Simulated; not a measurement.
# Charge state +2 of V_S in Li2S (Fm-3m), part 2 of 2

Aim: the structure, spin and electronic states of V_S in Li2S (Fm-3m) with charge +2. The model is a cell of 384 host atoms with 1 S taken out.

Plane-wave PAW DFT, r2SCAN; relaxation and single points of a defect supercell at fixed charge in a uniform background.

So far: Set-up; The atoms on their starting sites, r2SCAN; Relaxing the atoms.

## Step 4: Levels and charges at this geometry

Level of this step: plane-wave PAW DFT, r2SCAN; single point of a supercell at fixed charge in a uniform background.

The energy is taken again at one point at (¼, ¼, ¼), on the same structure. This run also reports how far each state near the gap is spread.

The sampling is now one point at (¼, ¼, ¼).

File qp2.quarter/input.yaml:

```yaml
crystal:
  checkpoint: "../qp2.relax_smeared.run"
  host: checkpoint
total_charge: 2
basis:
  ecutwfc: 500
  xc_grid: 2
hamiltonian:
  xc: r2scan
kpoints:
  mp_grid: { grid: [1, 1, 1], shift: [0.25, 0.25, 0.25] }
scf:
  occupations: { method: fermi_dirac, width: 0.01 }
  max_iter: 80
output:
  forces: true
  charged_corrections:
    epsilon: 3.95
    static_epsilon: 7.68
    defect_position: [0.5, 0.5, 0.5]
  eigenvalues: true
  eigenstates: { localisation: true }
checkpoint:
  read: "../qp2.relax_smeared.run"
  write: "../qp2.quarter.run"
  compress: false
  write_wavefunctions: false
  write_every: 100000
```

The run is started by

```sh
> dft run input.yaml --threads 32 --pin off --max-ram 84787MiB --backend cuda --events-out ev --progress --plain --runs-dir out --max-vram 78GiB
```

Numbers of over 12 decimals in the logs are rounded to 6 here.

The log of the run:

```text
[...]
Warning: at least one further symmetry operation maps every atom of the structure, as the run holds it, onto an atom to within 2.62e-5 (fractional), and is not used: no operation is sought that the atoms, as the run holds them, miss by more than 2.00e-5, [...]
crystal.checkpoint: the structure is that of <dir>, a `relax` run, at its step 5: its result, under r2scan at a charge of 2 e; 383 atoms read, 0 with a starting moment; crystal.structure_sha256 for this input is
[...]
GPU FFT provider: cuFFT
GPU libraries: cuBLAS 13.8.1, cuFFT 12.4.0, cuSOLVER 12.3.2
[...]
Crystal: 383 atoms, lattice volume = 5896.726 Å³
Basis set: ecut = 500 eV, 149909 PW (Γ), exchange–correlation on 288×288×288 points (8 copies of the dense FFT grid, shifted against one another)
Bands: 1147, of which v1, the nominal top of the filled ones, is band 764 counted from 1 (763 counted from 0)
Symmetry: 1 space group operations
[...]
k-points: 1
[...]
Stability of the state it starts from, as read at its close in the unpolarized treatment: not read negative (Ritz values of 1 − χ₀K, real part plus size of imaginary part, from 0.95 to 1.3, by its mixing steps under no symmetry)
[...]
GPU buffer pool allocated for 2985984 grid points (all kernels)
[...]
GPU projectors: on the FFT box's points about the atoms, with room for 2924048 of them (8 bands a pass); [...]
[...]
SCF iter   4: F=-168136.412102 eV  HF=-168136.412102 eV  |Δ(HF+E_count)|=   7.16e-8  Δρ=2.04e-7  dr2=7.18e-9  dr2_τ=2.35e-10  Hψ=7434
SCF 1 converged in 4 iterations: F = -168136.412102 eV  dr2 = 7.18e-9
[...]
SCF converged after 4 iterations
Free energy (F): -168136.412102 eV
[...]
Internal energy: -168136.412102 eV  (E = F + TS)
E sigma→0 (E₀):  -168136.412102 eV
Fermi energy:    3.411147 eV
[...]
--- Forces (eV/Å), atoms counted from 1 ---
  atom   1  Li     0.00086933     0.00086236     0.00178241
  atom   2  Li     0.00073382     0.00172648     0.00091077
  [... 4 atoms left out ...]
  [... 377 more lines of this table ...]
  max |Σ_I F_I| component: 4.20e-3 eV/Å
[...]
E_corr1          = +1.165684  (monopole, q²α_M/2εL)
[...]
--- Band table (eV) ---
[...]
```

Wall time 24 s (1 × NVIDIA GB200 with 32 threads of Arm Neoverse V2, shared host); peak memory 6.1 GiB.

Under r2SCAN at one point at (¼, ¼, ¼) the largest force component on this structure is 0.01 eV/Å.

From eigenstates.tsv, first k-point; energies on the run's zero. The participation number counts the atoms that a state is spread over, of 383; bands count from 0.

| spin | band | energy (eV) | occupation | participation | largest share on | share |
| --- | --- | --- | --- | --- | --- | --- |
| both | 758 | 1.951 | 2.00 | 179.1 | S334 | 0.01 |
| both | 759 | 2.032 | 2.00 | 132.7 | S188 | 0.02 |
| both | 760 | 2.032 | 2.00 | 138.3 | S89 | 0.02 |
| both | 761 | 2.032 | 2.00 | 132.6 | S336 | 0.02 |
| both | 762 | 2.037 | 2.00 | 138.8 | S225 | 0.02 |
| both | 763 | 2.037 | 2.00 | 138.8 | S129 | 0.02 |
| both | 764 | 4.772 | 0.00 | 14.1 | Li173 | 0.09 |
| both | 765 | 6.396 | 0.00 | 206.4 | Li16 | 0.02 |
| both | 766 | 6.396 | 0.00 | 218.0 | Li305 | 0.02 |
| both | 767 | 6.396 | 0.00 | 222.4 | Li173 | 0.02 |
| both | 768 | 6.416 | 0.00 | 156.8 | Li260 | 0.02 |

Under r2SCAN at one point at (¼, ¼, ¼), the highest filled state is spread over 139 of 383 atoms, and the lowest empty one, 2.74 eV above it, is spread over 14 of 383 atoms.

## Step 5: Single point

Defect states can disperse in a cell of this size, so the energy is taken again at a 2×2×2 shifted mesh, on the relaxed structure.

The sampling is now a 2×2×2 shifted mesh.

File qp2.mesh/input.yaml:

```yaml
crystal:
  checkpoint: "../qp2.relax_smeared.run"
  host: checkpoint
total_charge: 2
basis:
  ecutwfc: 500
  xc_grid: 2
hamiltonian:
  xc: r2scan
kpoints:
  mp_grid: { grid: [2, 2, 2], shift: [0.5, 0.5, 0.5] }
scf:
  occupations: { method: fermi_dirac, width: 0.01 }
  max_iter: 80
output:
  forces: true
  charged_corrections:
    epsilon: 3.95
    static_epsilon: 7.68
    defect_position: [0.5, 0.5, 0.5]
  eigenvalues: true
checkpoint:
  read: "../qp2.relax_smeared.run"
  write: "../qp2.mesh.run"
  compress: false
  write_wavefunctions: false
  write_every: 100000
```

The log of the run:

```text
[...]
GPU FFT provider: cuFFT
GPU libraries: cuBLAS 13.8.1, cuFFT 12.4.0, cuSOLVER 12.3.2
[...]
Crystal: 383 atoms, lattice volume = 5896.726 Å³
Basis set: ecut = 500 eV, 149909 PW (Γ), exchange–correlation on 288×288×288 points (8 copies of the dense FFT grid, shifted against one another)
Bands: 1147, of which v1, the nominal top of the filled ones, is band 764 counted from 1 (763 counted from 0)
Symmetry: 1 space group operations
[...]
k-points: 4 of 8 (time reversal used)
[...]
GPU buffer pool allocated for 2985984 grid points (all kernels)
[...]
SCF iter   4: F=-168136.412998 eV  HF=-168136.412998 eV  |Δ(HF+E_count)|=   7.35e-8  Δρ=2.02e-7  dr2=7.61e-9  dr2_τ=1.63e-10  Hψ=28948
SCF 1 converged in 4 iterations: F = -168136.412998 eV  dr2 = 7.61e-9
[...]
SCF converged after 4 iterations
Free energy (F): -168136.412998 eV
[...]
Internal energy: -168136.412998 eV  (E = F + TS)
E sigma→0 (E₀):  -168136.412998 eV
Fermi energy:    3.409054 eV
[...]
--- Forces (eV/Å), atoms counted from 1 ---
  atom   1  Li     0.00086948     0.00086252     0.00178418
  atom   2  Li     0.00073397     0.00172823     0.00091095
  [... 4 atoms left out ...]
  [... 377 more lines of this table ...]
  max |Σ_I F_I| component: 4.20e-3 eV/Å
[...]
E_corr1          = +1.165684  (monopole, q²α_M/2εL)
[...]
--- Band table (eV) ---
[...]
```

Wall time 48 s (1 × NVIDIA GB200 with 32 threads); peak memory 3.1 GiB; 58 s of CPU time.

Under r2SCAN at a 2×2×2 shifted mesh the largest force component on this structure is 0.01 eV/Å. Filled and empty levels lie 2.73 eV apart.

From the caveats of place-levels on the r2SCAN run of this state at a 2×2×2 shifted mesh, each cut to its opening words:

- charge +2: how wide its charge is, is not read beside other atoms or cores, and a band state would take no correction

## Step 6: Outcome

| Quantity | Value |
| --- | --- |
| charge | +2 |
| total moment | none, the run has no spin polarisation |
| energy gained in the first finished relaxation of this state as set up | 4.49 eV, from the randomly displaced start |
| largest displacement from the ideal sites | 0.44 Å |
| atoms nearest to the centre | Li 2.91, Li 2.91, Li 2.91, Li 2.91, Li 2.91, Li 2.91, Li 2.91, Li 2.91 Å |
| correction by place-levels, image charge and alignment (r2SCAN) | 0.54 eV |
| highest filled state at the first k-point | spread over 139 of 383 atoms |
| lowest empty state at the first k-point | 2.74 eV above it, spread over 14 of 383 atoms |

In words: At charge +2 the cell relaxes by 4.49 eV from its start (a figure that depends in part on that start) in its first finished relaxation; after the last one (r2SCAN) atoms stand up to 0.44 Å from the ideal sites; at the first k-point the highest filled state is spread over 139 of 383 atoms and the lowest empty one lies 2.74 eV above it. place-levels (r2SCAN) holds charge +2 at 0 μB, and puts (+2/+1) at 1.51 eV above the valence top, with a gap of 3.87 eV. Counted from the ideal sites, the relaxation gains 2.62 eV. Under r2SCAN at the zone centre alone, the place-levels run that reads this state adds a band-filling term of -0.81 eV, which it does where it finds carriers beyond a band edge of the host. Under r2SCAN, the energy fell by 4.493 eV from the randomly displaced start; against the sites as typed, Li337 ends farthest off, by 0.44 Å, once the mean shift is taken out. Fixed occupations did not converge here, and a width of 0.01 eV did. What this leaves open: r2SCAN makes the gap too small and tends to spread out bound carriers.

[Logs are printed without paths, hosts, clocks, repeated set-up lines and the standing remarks that a program may print on its own settings, such as how far it seeks lower states.]

[Hosts, paths, dates, database ids (printed as entryN), source tags and the programs' standing remarks are cut or masked in the printed files.]

[A defect's name tells the site on which it was built; relaxed atoms can leave that site.]

[For some hosts the program warned that the k-mesh of the response run may be too coarse for force constants and the static dielectric constant; such warnings are not shown here.]
